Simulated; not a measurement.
**KAsF6 (R-3):V_F, thermodynamic levels from a 64-atom cell**

Wanted: the transition levels of a vacancy in KAsF6 (R-3), from a cell of 64 host atoms with 1 F taken out.

Main program and level: unnamed code; place-levels on PBEsol runs: charge-transition levels and formation energies with image-charge correction and potential alignment at the atomic sites.

**1. Set-up**

The cell holds 63 atoms: 8 K, 8 As and 47 F. Its edges and angles: a = 9.871 Å, b = 9.871 Å, c = 9.871 Å, α = 98.2°, β = 98.2°, γ = 98.2°. It derives from KAsF6 (space group R-3). Nearest the centre at fractional (0.388, 0.361, 0.538): As57 at 1.75 Å, F36 at 2.46 Å, F22 at 2.46 Å, F42 at 2.50 Å, F31 at 2.50 Å, K9 at 2.91 Å, F15 at 2.93 Å, F11 at 2.93 Å.

As a file:

```xyz
63
Lattice="7.4595 4.3068 4.8216 -7.4595 4.3068 4.8216 0.0000 -8.6135 4.8216" Properties=species:S:1:pos:R:3 pbc="T T T"
K     0.0000    0.0000    3.6162
As    0.0000    0.0000    0.0000
F    -2.4125    1.6239    3.4377
F    -0.2001   -2.9012    3.4377
F    -2.6126   -1.2774    3.7947
F     0.2001    2.9012    3.7947
F     2.4125   -1.6239    3.7947
F     2.6126    1.2774    3.4377
K     0.0000   -4.3068    6.0271
As    0.0000   -4.3068    2.4108
F    -2.4125   -2.6829    5.8485
F    -0.2001   -7.2080    5.8485
F    -2.6126   -5.5841    6.2056
F     2.4125   -5.9306    6.2056
F     2.6126   -3.0294    5.8485
K    -3.7298    2.1534    6.0271
As   -3.7298    2.1534    2.4108
F    -6.1423    3.7773    5.8485
F    -3.9298   -0.7478    5.8485
F    -6.3423    0.8760    6.2056
F    -3.5297    5.0546    6.2056
F    -1.3173    0.5295    6.2056
F    -1.1172    3.4307    5.8485
K    -3.7298   -2.1534    8.4379
As   -3.7298   -2.1534    4.8216
F    -6.1423   -0.5295    8.2594
F    -3.9298   -5.0546    8.2594
F    -6.3423   -3.4307    8.6164
F    -3.5297    0.7478    8.6164
F    -1.3173   -3.7773    8.6164
F    -1.1172   -0.8760    8.2594
K     3.7298    2.1534    6.0271
As    3.7298    2.1534    2.4108
F     1.3173    3.7773    5.8485
F     3.5297   -0.7478    5.8485
F     1.1172    0.8760    6.2056
F     3.9298    5.0546    6.2056
F     6.1423    0.5295    6.2056
F     6.3423    3.4307    5.8485
K     3.7298   -2.1534    8.4379
As    3.7298   -2.1534    4.8216
F     1.3173   -0.5295    8.2594
F     3.5297   -5.0546    8.2594
F     1.1172   -3.4307    8.6164
F     3.9298    0.7478    8.6164
F     6.1423   -3.7773    8.6164
F     6.3423   -0.8760    8.2594
K     0.0000    4.3068    8.4379
As    0.0000    4.3068    4.8216
F    -2.4125    5.9306    8.2594
F    -0.2001    1.4055    8.2594
F    -2.6126    3.0294    8.6164
F     0.2001    7.2080    8.6164
F     2.4125    2.6829    8.6164
F     2.6126    5.5841    8.2594
K     0.0000    0.0000   10.8487
As    0.0000    0.0000    7.2325
F    -2.4125    1.6239   10.6702
F    -0.2001   -2.9012   10.6702
F    -2.6126   -1.2774   11.0272
F     0.2001    2.9012   11.0272
F     2.4125   -1.6239   11.0272
F     2.6126    1.2774   10.6702
```

The host's dielectric constants go in as inputs: (1.98, 1.98, 2.03) for the electrons alone, (8.00, 8.00, 5.61) with the ions, from a response run on this crystal (DFPT, PBEsol) at that run's own cell.

The cell's shortest repeat is 9.9 Å.

**2. The runs of each charge state**

A transition level is the Fermi level at which two charge states cost the same, so each charge needs its own total energy, at its own relaxed structure.

Each atom starts 0.05 Å or so off its site in a random direction. Forces are taken at one point at (¼, ¼, ¼). The cell holds 1 electron more than the neutral one, with a uniform background that keeps it neutral on the whole.

The sampling was tested on the host first: at the k-points planned (1x1x1 shifted 0.25 0.25 0.25) its energy lies 0.000 eV an atom from the dense-mesh value, under the bound of 0.02 eV set for this test; that bounds the host's error, not the defect's.

One state's input; the others differ in charge, spin, start and seed, and in occupations where the table says so.

qm1.relax/input.yaml

```yaml
crystal:
  lattice:
    - [3.72977323, 2.15338558, 2.41082324]
    - [-3.72977323, 2.15338558, 2.41082324]
    - [0.0, -4.30677116, 2.41082324]
  atoms:
    - { symbol: K, position: [0.5, 0.5, 0.5] }
    - { symbol: As, position: [0.0, 0.0, 0.0] }
    - { symbol: F, position: [0.27758829, 0.92441315, 0.22395147] }
    - { symbol: F, position: [0.22395147, 0.27758829, 0.92441315] }
    - { symbol: F, position: [0.07558685, 0.77604853, 0.72241171] }
    - { symbol: F, position: [0.77604853, 0.72241171, 0.07558685] }
    - { symbol: F, position: [0.72241171, 0.07558685, 0.77604853] }
    - { symbol: F, position: [0.92441315, 0.22395147, 0.27758829] }
  supercell: [2, 2, 2]
  defects: [{ vacancy: 13 }]
total_charge: -1
basis:
  ecutwfc: 420
  xc_grid: 2
hamiltonian:
  xc: pbesol
kpoints:
  mp_grid: { grid: [1, 1, 1], shift: [0.25, 0.25, 0.25] }
scf:
  occupations: { method: fixed }
  max_iter: 60
output:
  forces: true
  charged_corrections: { epsilon: [1.98, 1.98, 2.03], static_epsilon: [8.0, 8.0, 5.61] }
relax:
  f_tol: 0.02
  max_steps: 80
  random_displacement: { amplitude: 0.05, seed: 297 }
checkpoint:
  write: "../qm1.relax.run"
  compress: false
  write_wavefunctions: true
  write_every: 100000
```

Started as:

```bash
dft run input.yaml --threads 4 --pin off --max-ram 7536MiB --backend cpu --events-out ev --progress --plain --runs-dir out
```

Defect states can disperse in a cell of this size, so the energy is taken again at a 2×2×2 shifted mesh, on the relaxed structure.

The run of this state that the levels use, under PBEsol:

qm1.point/input.yaml

```yaml
crystal:
  checkpoint: "../qm1.relax.run"
  host: checkpoint
total_charge: -1
basis:
  ecutwfc: 420
  xc_grid: 2
hamiltonian:
  xc: pbesol
kpoints:
  mp_grid: { grid: [2, 2, 2], shift: [0.5, 0.5, 0.5] }
scf:
  occupations: { method: fermi_dirac, width: 0.01 }
  max_iter: 60
output:
  forces: true
  eigenvalues: true
  charged_corrections:
    epsilon: [1.98, 1.98, 2.03]
    static_epsilon: [8.0, 8.0, 5.61]
    defect_position: [0.388024, 0.361206, 0.537793]
  eigenstates: { localisation: true }
  populations: true
  band_densities: [{ bands: [v1, v1] }, { bands: [c1, c1] }]
  write_density: true
  write_potential: true
  volumetric_format: npy
  elf: true
checkpoint:
  read: "../qm1.relax.run"
  write: "../qm1.point.run"
  compress: false
  write_wavefunctions: false
  write_every: 100000
```

Relaxations under PBEsol at one point at (¼, ¼, ¼); times on 4 threads of Arm Neoverse V2, shared host:

```tsv
charge	moment (μB)	occupations	outcome	steps	largest displacement against the far atoms (Å)	time
−1	0	fixed	converged	11	0.33	2.4 min
0	1	fixed	converged	8	0.25	3.6 min
+1	0	fixed	converged	19	1.24	4.1 min
```

Single points under PBEsol at a 2×2×2 shifted mesh; times on 4 threads of Arm Neoverse V2, shared host:

```tsv
charge	moment (μB)	occupations	outcome	time
−1	0	fermi-dirac	converged	82 s
0	1	fermi-dirac	converged	2.7 min
+1	0	fermi-dirac	converged	86 s
```

Distances (Å) from the ideal centre to the nearest atoms after relaxation with PBEsol:

```tsv
charge	moment (μB)	1.	2.	3.	4.	5.	6.
−1	0	As 1.63	F 2.55	F 2.56	F 2.68	F 2.70	F 2.80
0	1	As 1.80	F 2.38	F 2.42	F 2.67	F 2.69	F 2.71
+1	0	F 1.28	As 1.95	F 2.36	F 2.51	F 2.65	F 2.86
```

**3. place-levels, PBEsol**

A charged cell interacts with its images and the background, and its potential has another zero than the host's. place-levels removes the first by a point-charge model, screened by the static dielectric constant since the ions have relaxed around the charge, and the second by comparing potentials at atoms far from the defect.

The host is a run of the defect-free crystal in the same cutoffs, grids and k-points, so that basis and sampling errors cancel in part in the differences. The host is run in a cell of 8 atoms on a matching mesh. Its band edges are searched through the zone by a band path, so the gap is smaller than, or equal to, that on the mesh. Chemical potentials are energies per atom of F (F2 molecule), run with the same functional and cutoff.

levels.point.yaml

```yaml
host:
  run: host.point.run
states: [qm1.point.run, q0_M1.point.run, qp1.point.run]
geometry_from:
  qm1.point.run: qm1.relax.run
  q0_M1.point.run: q0_M1.relax.run
  qp1.point.run: qp1.relax.run
  host.point.run: host.relax.run
chemical_potentials:
  F:
    energy: -797.642924
    dataset: <sha256 of the dataset>
epsilon: [1.98, 1.98, 2.03]
static_epsilon: [8.0, 8.0, 5.61]
vertical:
  - { from: qm1.point.run, to: qm1.point_neutral.run }
  - { from: qp1.point.run, to: qp1.point_neutral.run }
```

Started as:

```bash
dft place-levels levels.point.yaml -- --threads 4 --pin off --max-ram 7536MiB
```

Numbers of over 12 decimals in the logs are rounded to 6 here.

Log:

```text
[... repeated set-up lines and file paths are left out, and long positions are rounded to six places ...]
(+1/0) 2.994 eV above the valence edge, 2.312 eV under the conduction edge
(0/-1) 3.600 eV above the valence edge, 1.706 eV under the conduction edge
formation energy of charge +1: +0.907 eV with the Fermi level at the valence edge
formation energy of charge 0: +3.901 eV with the Fermi level at the valence edge
formation energy of charge -1: +7.501 eV with the Fermi level at the valence edge
vertical -1 to 0: no energy, since no alignment is typed
  the change from vertical[0].from (qm1.point.run) to vertical[0].to (qm1.point_neutral.run): by its potential at epsilon [1.98, 1.98, 2.03] it stands at 0.496 0.493 0.504, with an rms radius of about 1.4 Å (0.8 0.6 1.0 Å across the planes of the cell's [...]
vertical +1 to 0: no energy, since no alignment is typed
  the change from vertical[1].from (qp1.point.run) to vertical[1].to (qp1.point_neutral.run): by its potential at epsilon [1.98, 1.98, 2.03] it stands at 0.495 0.531 0.498, with an rms radius of about 3.0 Å (1.8 1.7 1.8 Å across the planes of the cell's [...]
  edges by pbesol, gap 5.306 eV; the host is sampled to repeats of 25.86 Å
  the defect's cells are sampled to repeats of 25.86 Å, like sampling
  charge +1: -88278.7308 eV with its correction of +0.233 eV, at epsilon [8, 8, 5.61], aligned at sites: -0.0618 eV, mean over 34 atomic sites at or beyond 4.94 Å from the defect at [0.3880, 0.3612, 0.5378], with +0.000000 for the charge's moments and without [...]
  charge 0: +0.000 eV for its dipole among its images, +0.000 omitted
  charge -1: -88271.1189 eV with its correction of +0.392 eV, at epsilon [8, 8, 5.61], aligned at sites: -0.0976 eV, mean over 34 atomic sites at or beyond 4.94 Å from the defect at [0.3880, 0.3612, 0.5378], with +0.000000 for the charge's moments and without [...]
  of states[2] (qp1.point.run): it parts from the run at its places by a charge that spreads by about 1.8 Å along one vector (1.7 Å or more is wide), by its potential at epsilon [1.98, 1.98, 2.03], taken for that of held ions (one typed too small widens it), [...]
  of states[1] (q0_M1.point.run): stability_check_not_made
  of states[0] (qm1.point.run): its alignment with the host at atomic sites is doubtful: the mean over the far sites moves by -0.1766 eV from their farther parts to their nearer, more than 0.05 eV. [...]
  of vertical[1].from (qp1.point.run): its displacements don't fall off away from the defect: farther atoms stand 0.067 Å off the host's places. [...]
  of vertical[1].to (qp1.point_neutral.run): its displacements don't fall off away from the defect: farther atoms stand 0.067 Å off the host's places. [...]
```

Wall time 0.24 s (4 threads of Arm Neoverse V2, shared host).

Levels between the charges placed, in eV above the valence top:

```tsv
	gap (eV)	(+1/0)	(0/−1)
PBEsol	5.31	2.99	3.60
```

Corrections by state:

```tsv
charge	moment (μB)	image terms and alignment (eV)	band filling (eV)	ε used	over the lowest of its charge, as the program ranks them, band filling apart (eV)
+1	0.0	0.233	-	principal values (5.61, 8.00, 8.00)	0.000
0	1.0	0.000	-	-	0.000
−1	0.0	0.392	-	principal values (5.61, 8.00, 8.00)	0.000
```

The charged structures listed were also run neutral, and place-levels reads from each pair, by the potential or the spins, how wide the charge is by which they differ; that can be the carrier of either run.

```tsv
charge	rms radius (Å)	spread where it is widest against the cell (Å)	wide from (Å)	reading
+1	3.0	1.77	1.67	wide
−1	1.4	1.01	1.67	narrow
```

The neutral runs of these pairs need not share the spin of the lowest neutral state, and very wide values only mean spread over the cell.

From the program's caveats on the states, each cut to its opening words:

- charge +1: it parts from the run at its places by a charge that spreads by about 1.8 Å along one vector (1.7 Å or more is wide), by its potential at epsilon [1.98, 1.98, [...]
- charge +1: its alignment with the host at atomic sites is doubtful: the mean over the far sites moves by +0.1827 eV from their farther parts to their nearer, more than [...]
- charge +1: its displacements don't fall off away from the defect: farther atoms stand 0.067 Å off the host's places
- charge 0 (1 μB): flagged: stability check not made
- charge −1: its alignment with the host at atomic sites is doubtful: the mean over the far sites moves by -0.1766 eV from their farther parts to their nearer, more than [...]

Chemical potentials of the elements' reference phases, run alike. Formation energies (elemental references), with the Fermi level at the valence top and at the conduction bottom (gap 5.31 eV):

```tsv
charge	at valence top (eV)	at conduction bottom (eV)	correction included (eV)
+1	0.91	6.21	0.23
0	3.90	3.90	0.00
−1	7.50	2.19	0.39
```

Fermi level (eV), lowest formation energy (eV) and a bar from the least value:
```
     0.00       0.91 
     0.48       1.39 #####
     0.96       1.87 ##########
     1.45       2.35 ##############
     1.93       2.83 ###################
     2.41       3.32 ########################
     2.90       3.80 #############################
     3.38       3.90 ##############################
     3.86       3.64 ###########################
     4.34       3.16 #######################
     4.82       2.68 ##################
     5.31       2.19 #############
```

**4. Effect of the sampling**

The relaxations' own energies give the levels at their sampling, for comparison.

levels.relax_mesh.yaml

```yaml
host:
  run: host.relax.run
states: [qm1.relax.run, q0_M1.relax.run, qp1.relax.run]
chemical_potentials:
  F:
    energy: -797.642924
    dataset: <sha256 of the dataset>
```

Started as:

```bash
dft place-levels levels.relax_mesh.yaml -- --threads 4 --pin off --max-ram 7536MiB
```

Log:

```text
(+1/0) 2.995 eV above the valence edge, 2.311 eV under the conduction edge
(0/-1) 3.603 eV above the valence edge, 1.703 eV under the conduction edge
formation energy of charge +1: +0.906 eV with the Fermi level at the valence edge
formation energy of charge 0: +3.902 eV with the Fermi level at the valence edge
formation energy of charge -1: +7.504 eV with the Fermi level at the valence edge
  edges by pbesol, gap 5.306 eV; the host is sampled to repeats of 14.92 Å
[... the lines on each state left out ...]
```

Run time: 0.08 s. Hardware: 4 threads.

Levels between neighbouring charges, in eV above the valence top:

```tsv
	gap (eV)	(+1/0)	(0/−1)
one point at (¼, ¼, ¼)	5.31	3.00	3.60
a 2×2×2 shifted mesh	5.31	2.99	3.60
```

Going from one point at (¼, ¼, ¼) to a 2×2×2 shifted mesh moves the levels that carry no band-filling term by up to 0.00 eV and formation energies against the elements by up to 0.00 eV.

**5. A changed set-up**

The levels are placed again with one choice changed, to see how much they rest on it.

levels.try0.yaml is levels.point.yaml with these lines changed:

```diff
-epsilon: [1.98, 1.98, 2.03]
-static_epsilon: [8.0, 8.0, 5.61]
+epsilon: 2.66
+static_epsilon: 9.45
```

Started as:

```bash
dft place-levels levels.try0.yaml -- --threads 4 --pin off --max-ram 7536MiB
```

Log:

```text
(+1/0) 3.042 eV above the valence edge, 2.264 eV under the conduction edge
(0/-1) 3.551 eV above the valence edge, 1.755 eV under the conduction edge
formation energy of charge +1: +0.859 eV with the Fermi level at the valence edge
formation energy of charge 0: +3.901 eV with the Fermi level at the valence edge
formation energy of charge -1: +7.452 eV with the Fermi level at the valence edge
vertical -1 to 0: no energy, since no alignment is typed
vertical +1 to 0: no energy, since no alignment is typed
  edges by pbesol, gap 5.306 eV; the host is sampled to repeats of 25.86 Å
[... the lines on each state left out ...]
```

Elapsed: 0.25 s, on 4 threads of Arm Neoverse V2, shared host.

The change: single dielectric constants in place of the tensors, a third over their means.

Levels in eV above the valence top; the changed ones are not the defect's:

```tsv
	gap (eV)	(+1/0)	(0/−1)
changed	5.31	3.04	3.55
as set up	5.31	2.99	3.60
```

The largest shift is 0.05 eV.

**6. Results**

| Quantity | Value |
| --- | --- |
| gap of the host | 5.31 eV (PBEsol) |
| level (plus 1/0) | 2.99 eV above the valence top |
| level (0/minus 1) | 3.60 eV above the valence top |
| lowest of the charges placed, just above the valence top (0.02 eV) | +1 |
| lowest of the charges placed, just below the conduction bottom (0.02 eV) | −1 |
| lowest formation energy at mid-gap of the charges run, elemental references | 3.56 eV |

**Reading.** Of the charges placed (−1, 0 and +1), the lowest changes at 2.99 eV (+1/0) and 3.60 eV (0/−1) above the valence top, in a gap of 5.31 eV. Charges above +1 and below −1 were not placed, so these runs say nothing of levels that involve them. States placed: +1 at 0 μB; 0 at 1 μB; −1 at 0 μB. Other spin states or structures, where not listed, weren't placed. Going from one point at (¼, ¼, ¼) to a 2×2×2 shifted mesh moves the levels that carry no band-filling term by up to 0.00 eV and formation energies against the elements by up to 0.00 eV. The program doubts the alignment of potentials for at least one state, a sign that the cell is small. Keep in mind: PBEsol makes the gap too small and tends to spread out bound carriers; where a gas molecule sets a chemical potential or the host's formation energy, its binding is uncorrected.

[Logs are printed without paths, hosts, clocks, repeated set-up lines and the standing remarks that a program may print on its own settings, such as how far it seeks lower states.]

[Hosts, paths, dates, database ids (printed as entryN), source tags and the programs' standing remarks are cut or masked in the printed files.]

[Where a table of states has a column of steps, it counts the stored structures, which are thinned; the runs took as many ionic steps or more.]

[A defect's name tells the site on which it was built; relaxed atoms can leave that site.]

[For some hosts the program warned that the k-mesh of the response run may be too coarse for force constants and the static dielectric constant; such warnings are not shown here.]
